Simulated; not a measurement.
# V_Cl (−1) in a 54-atom cell of NaCl (Fm-3m)

Wanted: the geometry of V_Cl at charge −1 in NaCl (Fm-3m), and the states that it brings. We take a cell of 54 host atoms with 1 Cl taken out.

Method: plane-wave PAW DFT, PBEsol; relaxation and single points of a defect supercell at fixed charge in a uniform background.

## Step 1: The starting structure

The cell holds 53 atoms: 27 Na and 26 Cl. Cell: a = 11.883 Å, b = 11.883 Å, c = 11.883 Å, α = 60.0°, β = 60.0°, γ = 60.0°. It derives from NaCl (space group Fm-3m). Nearest the centre at fractional (0.500, 0.500, 0.500): Na46 at 2.80 Å, Na50 at 2.80 Å, Na34 at 2.80 Å, Na28 at 2.80 Å, Na44 at 2.80 Å, Na32 at 2.80 Å, Cl10 at 3.96 Å, Cl22 at 3.96 Å. The cell carries charge −1.

The host's dielectric constants go in as inputs: 2.56 for the electrons alone, 6.02 with the ions, from a response run on this crystal (DFPT, PBEsol) at that run's own cell.

The cell's shortest repeat is 11.9 Å.

## Step 2: Geometry, PBEsol

Each atom starts 0.05 Å or so off its site in a random direction: a symmetric start keeps its symmetry, and would miss off-centre moves and Jahn–Teller distortions. Forces are taken at one point at (¼, ¼, ¼). The cell holds 1 electron more than the neutral one, with a uniform background that keeps it neutral on the whole.

qm1.relax/input.yaml

```yaml
crystal:
  lattice:
    - [0.0, 8.4028819, 8.4028819]
    - [8.4028819, 0.0, 8.4028819]
    - [8.4028819, 8.4028819, 0.0]
  atoms:
    - { symbol: Na, position: [0.0, 0.0, 0.0] }
    - { symbol: Cl, position: [0.16666667, 0.16666667, 0.16666667] }
    - { symbol: Na, position: [0.0, 0.0, 0.33333333] }
    - { symbol: Cl, position: [0.16666667, 0.16666667, 0.5] }
    - { symbol: Na, position: [0.0, 0.0, 0.66666667] }
    - { symbol: Cl, position: [0.16666667, 0.16666667, 0.83333333] }
    - { symbol: Na, position: [0.0, 0.33333333, 0.0] }
    - { symbol: Cl, position: [0.16666667, 0.5, 0.16666667] }
    - { symbol: Na, position: [0.0, 0.33333333, 0.33333333] }
    - { symbol: Cl, position: [0.16666667, 0.5, 0.5] }
    - { symbol: Na, position: [0.0, 0.33333333, 0.66666667] }
    - { symbol: Cl, position: [0.16666667, 0.5, 0.83333333] }
    - { symbol: Na, position: [0.0, 0.66666667, 0.0] }
    - { symbol: Cl, position: [0.16666667, 0.83333333, 0.16666667] }
    - { symbol: Na, position: [0.0, 0.66666667, 0.33333333] }
    - { symbol: Cl, position: [0.16666667, 0.83333333, 0.5] }
    - { symbol: Na, position: [0.0, 0.66666667, 0.66666667] }
    - { symbol: Cl, position: [0.16666667, 0.83333333, 0.83333333] }
    - { symbol: Na, position: [0.33333333, 0.0, 0.0] }
    - { symbol: Cl, position: [0.5, 0.16666667, 0.16666667] }
    - { symbol: Na, position: [0.33333333, 0.0, 0.33333333] }
    - { symbol: Cl, position: [0.5, 0.16666667, 0.5] }
    - { symbol: Na, position: [0.33333333, 0.0, 0.66666667] }
    - { symbol: Cl, position: [0.5, 0.16666667, 0.83333333] }
    - { symbol: Na, position: [0.33333333, 0.33333333, 0.0] }
    - { symbol: Cl, position: [0.5, 0.5, 0.16666667] }
    - { symbol: Na, position: [0.33333333, 0.33333333, 0.33333333] }
    - { symbol: Na, position: [0.33333333, 0.33333333, 0.66666667] }
    - { symbol: Cl, position: [0.5, 0.5, 0.83333333] }
    - { symbol: Na, position: [0.33333333, 0.66666667, 0.0] }
    - { symbol: Cl, position: [0.5, 0.83333333, 0.16666667] }
    - { symbol: Na, position: [0.33333333, 0.66666667, 0.33333333] }
    - { symbol: Cl, position: [0.5, 0.83333333, 0.5] }
    - { symbol: Na, position: [0.33333333, 0.66666667, 0.66666667] }
    - { symbol: Cl, position: [0.5, 0.83333333, 0.83333333] }
    - { symbol: Na, position: [0.66666667, 0.0, 0.0] }
    - { symbol: Cl, position: [0.83333333, 0.16666667, 0.16666667] }
    - { symbol: Na, position: [0.66666667, 0.0, 0.33333333] }
    - { symbol: Cl, position: [0.83333333, 0.16666667, 0.5] }
    - { symbol: Na, position: [0.66666667, 0.0, 0.66666667] }
    - { symbol: Cl, position: [0.83333333, 0.16666667, 0.83333333] }
    - { symbol: Na, position: [0.66666667, 0.33333333, 0.0] }
    - { symbol: Cl, position: [0.83333333, 0.5, 0.16666667] }
    - { symbol: Na, position: [0.66666667, 0.33333333, 0.33333333] }
    - { symbol: Cl, position: [0.83333333, 0.5, 0.5] }
    - { symbol: Na, position: [0.66666667, 0.33333333, 0.66666667] }
    - { symbol: Cl, position: [0.83333333, 0.5, 0.83333333] }
    - { symbol: Na, position: [0.66666667, 0.66666667, 0.0] }
    - { symbol: Cl, position: [0.83333333, 0.83333333, 0.16666667] }
    - { symbol: Na, position: [0.66666667, 0.66666667, 0.33333333] }
    - { symbol: Cl, position: [0.83333333, 0.83333333, 0.5] }
    - { symbol: Na, position: [0.66666667, 0.66666667, 0.66666667] }
    - { symbol: Cl, position: [0.83333333, 0.83333333, 0.83333333] }
  host:
    repeats: [3, 3, 3]
    atoms:
      - { symbol: Na, position: [0.0, 0.0, 0.0] }
      - { symbol: Cl, position: [0.5, 0.5, 0.5] }
total_charge: -1
basis:
  ecutwfc: 420
  xc_grid: 2
hamiltonian:
  xc: pbesol
  pseudopotentials: { kind: paw, paw: { folder: soft_1 }, xc_functional: pbe }
kpoints:
  mp_grid: { grid: [1, 1, 1], shift: [0.25, 0.25, 0.25] }
scf:
  occupations: { method: fixed }
  max_iter: 60
output:
  forces: true
  charged_corrections:
    epsilon: 2.56
    static_epsilon: 6.02
    defect_position: [0.5, 0.5, 0.5]
relax:
  f_tol: 0.02
  max_steps: 80
  random_displacement: { amplitude: 0.05, seed: 9847 }
checkpoint:
  write: "../qm1.relax.run"
  compress: false
  write_wavefunctions: true
  write_every: 100000
```

The run is started by

```sh
dft run input.yaml --threads 4 --pin off --max-ram 7536MiB --backend cpu --events-out ev --progress --plain --runs-dir out
```

Numbers of over 12 decimals in the logs are rounded to 6 here.

What it wrote:

```text
[... repeated set-up lines and file paths are left out, and long positions are rounded to six places ...]
Engine: dft, x86_64-unknown-linux-gnu
Pseudopotentials: kind: paw
Pseudopotential: Na, paw, valence charge 9, recommended cutoff 420 eV (normal), soft_1/Na.paw
Pseudopotential: Cl, paw, valence charge 7, recommended cutoff 420 eV (normal), soft_1/Cl.paw
Functional definition: PBEsol
  exchange = pbesol_x
  correlation = pbesol_c
Crystal: 53 atoms, lattice volume = 1186.628 Å³
Basis set: ecut = 420 eV, 23289 PW (Γ), exchange–correlation on 160×160×160 points (8 copies of the dense FFT grid, shifted against one another)
Bands: 266, of which v1, the nominal top of the filled ones, is band 213 counted from 1 (212 counted from 0)
Symmetry: 1 space group operations
k-points: 1
Non-local potential: Na, projectors of the file, l = 0: 3, l = 1: 2, l = 2: 1
Non-local potential: Cl, projectors of the file, l = 0: 2, l = 1: 2, l = 2: 1
PAW form: soft (Blöchl's): semilocal exchange-correlation on the pseudo side does not see the compensation charge
PAW frozen core: Na, regenerated for the run's functional, and the local potential with it (the file was generated under x = pbe(κ = 0.804, μ = 0.219515), c = pbe(β = 0.066725))
PAW frozen core: Cl, regenerated for the run's functional, and the local potential with it (the file was generated under x = pbe(κ = 0.804, μ = 0.219515), c = pbe(β = 0.066725))
PAW one-centre angular grid: Na, 110 points (default); XC on 64 Gauss nodes
PAW one-centre angular grid: Cl, 110 points (default); XC on 64 Gauss nodes
Initial density: superposition of atomic densities (chi_scale 0.1, normalization cell, long waves kept (reshape's long-wave potential 0.25 eV rms))
Initial wavefunctions: pseudopotential atomic-orbital guess
Functional: x = pbesol(κ = 0.804, μ = 0.123457), c = pbesol(β = 0.046)
SCF iter   1: F=—  HF=-67542.655740 eV  |F-HF|=—  |Δ(HF+E_count)|=         —  Δρ=6.99e-2  dr2=5.63e1  ethr=3.10e-3  ⟨swp⟩=5.0  Hψ=730  notcnv=0  defer=49
preconditioner: auto → Resta (q_TF=auto, 2.300 Å⁻¹)  ε∞=2.9  [insulator: Δε(μ)=1.966 eV  Ē_g=11.278 eV  n_scr=258 (ndim 8)  ℏωp=15.6 eV  f_vac=0.003  ε∞_Penn≈2.9]
SCF iter   2: F=—  HF=-67519.914977 eV  |F-HF|=—  |Δ(HF+E_count)|=    2.27e1  Δρ=2.17e-2  dr2=7.78e0  ethr=3.10e-3  ⟨swp⟩=4.0  Hψ=506  notcnv=0  defer=49
SCF iter   3: F=—  HF=-67516.832506 eV  |F-HF|=—  |Δ(HF+E_count)|=    3.08e0  Δρ=6.94e-3  dr2=7.79e-1  ethr=1.83e-3  ⟨swp⟩=3.0  Hψ=476  notcnv=0  defer=51
SCF iter   4: F=—  HF=-67516.578901 eV  |F-HF|=—  |Δ(HF+E_count)|=   2.54e-1  Δρ=1.37e-3  dr2=7.93e-2  ethr=1.83e-4  ⟨swp⟩=4.0  Hψ=500  notcnv=0  defer=51
SCF iter   5: F=—  HF=-67516.572441 eV  |F-HF|=—  |Δ(HF+E_count)|=   6.46e-3  Δρ=5.71e-4  dr2=4.10e-3  ethr=1.86e-5  ⟨swp⟩=4.0  Hψ=285  notcnv=0  defer=51
SCF iter   6: F=—  HF=-67516.577478 eV  |F-HF|=—  |Δ(HF+E_count)|=   5.04e-3  Δρ=1.22e-4  dr2=1.81e-4  ethr=9.62e-7  ⟨swp⟩=3.0  Hψ=533  notcnv=0  defer=51
SCF iter   7: F=—  HF=-67516.577580 eV  |F-HF|=—  |Δ(HF+E_count)|=   1.02e-4  Δρ=4.76e-5  dr2=2.12e-5  ethr=4.26e-8  ⟨swp⟩=2.0  Hψ=430  notcnv=0  defer=51
SCF iter   8: F=-67516.577583 eV  HF=-67516.577584 eV  |F-HF|=1.24e-7  |Δ(HF+E_count)|=   3.32e-6  Δρ=1.08e-5  dr2=2.45e-6  ethr=2.35e-9  ⟨swp⟩=4.0  Hψ=775  notcnv=0
SCF 1 converged in 8 iterations: F = -67516.577583 eV  dr2 = 2.45e-6
  greatest PAW one-centre occupation: 0.999 electrons in one spin orbital (limit 2), on the Na atom at site 35 (counted from 0), in its partial waves of l = 0
relax step   1: F+E_penalty+E_count = -67516.57758343 eV  Δ(F+E_penalty+E_count) = +0.000e0 eV  max|allowed force component| = 3.084e-1 eV/Å  Δτ_max = 0.0000 Å  (8 SCF iters, dr2 threshold 1.00e-5 eV, accepted)
[... the SCF cycles and remarks between the steps are left out from here to the last step ...]
relax step   2: F+E_penalty+E_count = -67516.83955357 eV  Δ(F+E_penalty+E_count) = -2.620e-1 eV  max|allowed force component| = 1.554e-1 eV/Å  Δτ_max = 0.1565 Å  (6 SCF iters, dr2 threshold 5.94e-6 eV, accepted)
relax step   3: F+E_penalty+E_count = -67516.88904321 eV  Δ(F+E_penalty+E_count) = -4.949e-2 eV  max|allowed force component| = 3.089e-2 eV/Å  Δτ_max = 0.0720 Å  (6 SCF iters, dr2 threshold 1.51e-6 eV, accepted)
SCF iter   1: F=—  HF=-67516.897029 eV  |F-HF|=—  |Δ(HF+E_count)|=         —  Δρ=1.09e-3  dr2=1.03e-2  ethr=4.66e-5  ⟨swp⟩=5.0  Hψ=547  notcnv=0  defer=51
SCF iter   2: F=—  HF=-67516.893754 eV  |F-HF|=—  |Δ(HF+E_count)|=   3.27e-3  Δρ=5.89e-4  dr2=2.92e-3  ethr=2.43e-6  ⟨swp⟩=2.0  Hψ=402  notcnv=0  defer=51
SCF iter   3: F=—  HF=-67516.892407 eV  |F-HF|=—  |Δ(HF+E_count)|=   1.35e-3  Δρ=4.62e-5  dr2=3.22e-5  ethr=6.85e-7  ⟨swp⟩=2.0  Hψ=407  notcnv=0  defer=51
SCF iter   4: F=—  HF=-67516.893015 eV  |F-HF|=—  |Δ(HF+E_count)|=   6.07e-4  Δρ=1.40e-5  dr2=3.52e-6  ethr=7.56e-9  ⟨swp⟩=3.0  Hψ=538  notcnv=0  defer=49
SCF iter   5: F=—  HF=-67516.893015 eV  |F-HF|=—  |Δ(HF+E_count)|=   3.33e-7  Δρ=3.53e-6  dr2=2.53e-7  ethr=8.26e-10  ⟨swp⟩=3.0  Hψ=338  notcnv=0  defer=49
SCF iter   6: F=-67516.893015 eV  HF=-67516.893015 eV  |F-HF|=1.47e-9  |Δ(HF+E_count)|=   9.99e-8  Δρ=1.20e-6  dr2=1.51e-8  ethr=2.35e-11  ⟨swp⟩=5.0  Hψ=818  notcnv=0
SCF 4 converged in 6 iterations: F = -67516.893015 eV  dr2 = 1.51e-8
relax step   4: F+E_penalty+E_count = -67516.89301497 eV  Δ(F+E_penalty+E_count) = -3.972e-3 eV  max|allowed force component| = 2.548e-3 eV/Å  Δτ_max = 0.0290 Å  (6 SCF iters, accepted)
NSCF: frozen V_eff on 1 k-points
the search or the solves at the SCF's close seem to have found levels that the self-consistency loop had missed (the run counts 2). By its estimate they hold under 1e-12 electrons; where the run keeps them, the occupations were computed again with them
SCF converged after 6 iterations
Free energy (F): -67516.893015 eV
Harris-Foulkes:  -67516.893015 eV  (|F-HF|=1.47e-9)
Internal energy: -67516.893015 eV  (E = F + TS)
E sigma→0 (E₀):  -67516.893015 eV
Fermi energy:    5.275851 eV
--- Per-component energies (eV) ---
  E_band       = -6320.500547
  E_kinetic    = 7057.221393
  E_local      = -45201.785498  (includes V_loc(G=0)·N_el)
  E_nonlocal   = 8351.272956
  E_hartree    = 15257.161575
  E_xc         = -3773.848047
  E_vxc        = -4320.855256  (∫ρ·V_xc dr)
  E_paw        = -24338.521373  (= ΣΔE_a)
  E_vpaw       = -2720.683938  (= ΣTr[D̂ρ^β])
  E_aug_tail   = 0.003415  (compensation charges beyond the density's cutoff)
  E_ewald      = -24871.913406
  E_core_change = 3.515970  (= ΣΔE_core)
  E_smearing   = -0.000000  (= −TS)
  E_closure    = 0.000000  (closes the sum)
  E_deformation_potential = -10.025629  (in the stress; not in F)
  Σ components = -67516.893015   (vs F -67516.893015, Δ=0.00e0)
--- Forces (eV/Å), atoms counted from 1 ---
  atom   1  Na     0.00041180     0.00023251    -0.00007010
  atom   2  Cl     0.00099214    -0.00011737     0.00060823
  [... 9 atoms left out ...]
  atom  12  Cl     0.00061696     0.00047390    -0.00023050
  [... 3 atoms left out ...]
  atom  16  Cl     0.00195162    -0.00069946    -0.00068067
  [... 11 atoms left out ...]
  atom  28  Na    -0.00081158     0.00131465    -0.00094835
  atom  29  Cl     0.00200670     0.00066973     0.00128798
  [... 1 atom left out ...]
  atom  31  Cl     0.00034752     0.00059492     0.00097845
  atom  32  Na     0.00005028     0.00195405     0.00068805
  [... 1 atom left out ...]
  atom  34  Na     0.00020963     0.00039677    -0.00013377
  [... 9 atoms left out ...]
  atom  44  Na     0.00025161    -0.00027455     0.00030048
  [... 1 atom left out ...]
  atom  46  Na    -0.00050503    -0.00201071    -0.00082445
  [... 3 atoms left out ...]
  atom  50  Na    -0.00081344    -0.00201019     0.00193762
  [... 3 atoms left out ...]
  max |Σ_I F_I| component: 2.35e-5 eV/Å
--- Charged-cell corrections in eV (Makov–Payne, q = -1.000 e, ε = 6.020) ---
  F (periodic)     = -67516.893015  (uncorrected; the corrections below are reported, never added to it)
  E_corr1          = +0.326282  (monopole, q²α_M/2εL)
  F Makov-Payne    = -67516.566733  (F + E_corr1; no measured alignment; for a localised charge, not one spread in a band: unchecked)
  no potential alignment in this run, which stands beside a crystal: run the host's input off dft write-host-input, and read the two finished runs by dft place-levels (neither reads a slab, a wire or a sheet, whose cell leaves a vacuum)
--- Band table (eV) ---
  k-point 0: bands = ["-47.6866", "-47.6393", "-47.6382", "-47.6355", [... 258 left out ...] "10.7304", "10.7868", "10.8353", "10.8767"]
--- Relaxed structure (4 steps of the walk, 4 accepted, 0 SCFs on fresh bases) ---
  F+E_penalty+E_count = -67516.89301497 eV   max|allowed force component| = 2.548e-3 eV/Å
  atoms:
    - { symbol: Na, position: [-7.626555246183881e-5, -0.000669, 2.729976192760396e-5] }
    - { symbol: Cl, position: [0.166697, 0.166186, 0.166918] }
    [... 9 atoms left out ...]
    - { symbol: Cl, position: [0.162749, 0.499402, 0.837109] }
    [... 3 atoms left out ...]
    - { symbol: Cl, position: [0.162924, 0.836313, 0.500003] }
    [... 11 atoms left out ...]
    - { symbol: Na, position: [0.343754, 0.343430, 0.656191] }
    - { symbol: Cl, position: [0.499895, 0.499317, 0.837217] }
    [... 1 atom left out ...]
    - { symbol: Cl, position: [0.499841, 0.836348, 0.163006] }
    - { symbol: Na, position: [0.343530, 0.655745, 0.343682] }
    [... 1 atom left out ...]
    - { symbol: Na, position: [0.343640, 0.655477, 0.656213] }
    [... 9 atoms left out ...]
    - { symbol: Na, position: [0.656131, 0.343164, 0.343935] }
    [... 1 atom left out ...]
    - { symbol: Na, position: [0.656218, 0.342905, 0.656493] }
    [... 3 atoms left out ...]
    - { symbol: Na, position: [0.655798, 0.655268, 0.344124] }
    [... 3 atoms left out ...]
```

Run time: 59 s. Hardware: 4 threads of Intel Xeon Platinum 8259CL at 2.50GHz (Skylake/Cascade Lake), shared host; peak memory 2 GiB; 3.5 min of CPU time.

Step by step:

| step | energy less that of the first step (eV) | largest force component (eV/Å) |
| --- | --- | --- |
| 1 | 0.0000 | 0.3084 |
| 2 | -0.2620 | 0.1554 |
| 3 | -0.3115 | 0.0309 |
| 4 | -0.3154 | 0.0025 |

The atoms that moved most (Å, from the sites as typed, ahead of the random displacement, the mean shift of all atoms taken out):

| atom | dx | dy | dz | length |
| --- | --- | --- | --- | --- |
| Na50 | 0.000 | 0.000 | -0.181 | 0.181 |
| Na28 | 0.002 | 0.000 | 0.179 | 0.179 |
| Na34 | -0.177 | -0.001 | -0.001 | 0.177 |
| Na44 | 0.176 | 0.001 | 0.001 | 0.176 |
| Na32 | 0.000 | 0.173 | 0.000 | 0.173 |
| Na46 | 0.000 | -0.173 | -0.001 | 0.173 |
| Cl29 | 0.032 | 0.032 | 0.000 | 0.045 |
| Cl26 | -0.032 | -0.031 | 0.000 | 0.045 |

The largest force component ends at 0.0025 eV/Å, within the tolerance of 0.02 eV/Å. The energy fell by 0.32 eV, counted from the randomly displaced start.

Neighbours of the ideal centre at the end:

| atom | distance (Å) |
| --- | --- |
| Na50 | 2.614 |
| Na34 | 2.619 |
| Na46 | 2.628 |
| Na32 | 2.628 |
| Na28 | 2.629 |
| Na44 | 2.629 |
| Cl33 | 3.998 |
| Cl45 | 4.001 |
| Cl31 | 4.001 |
| Cl16 | 4.001 |
| Cl29 | 4.003 |
| Cl43 | 4.003 |
| Cl12 | 4.007 |
| Cl39 | 4.008 |
| Cl24 | 4.010 |
| Cl26 | 4.010 |

(Continued in part 2 of 2.)

[Logs are printed without paths, hosts, clocks, repeated set-up lines and the standing remarks that a program may print on its own settings, such as how far it seeks lower states.]

[Hosts, paths, dates, database ids (printed as entryN), source tags and the programs' standing remarks are cut or masked in the printed files.]

[A defect's name tells the site on which it was built; relaxed atoms can leave that site.]

[For some hosts the program warned that the k-mesh of the response run may be too coarse for force constants and the static dielectric constant; such warnings are not shown here.]
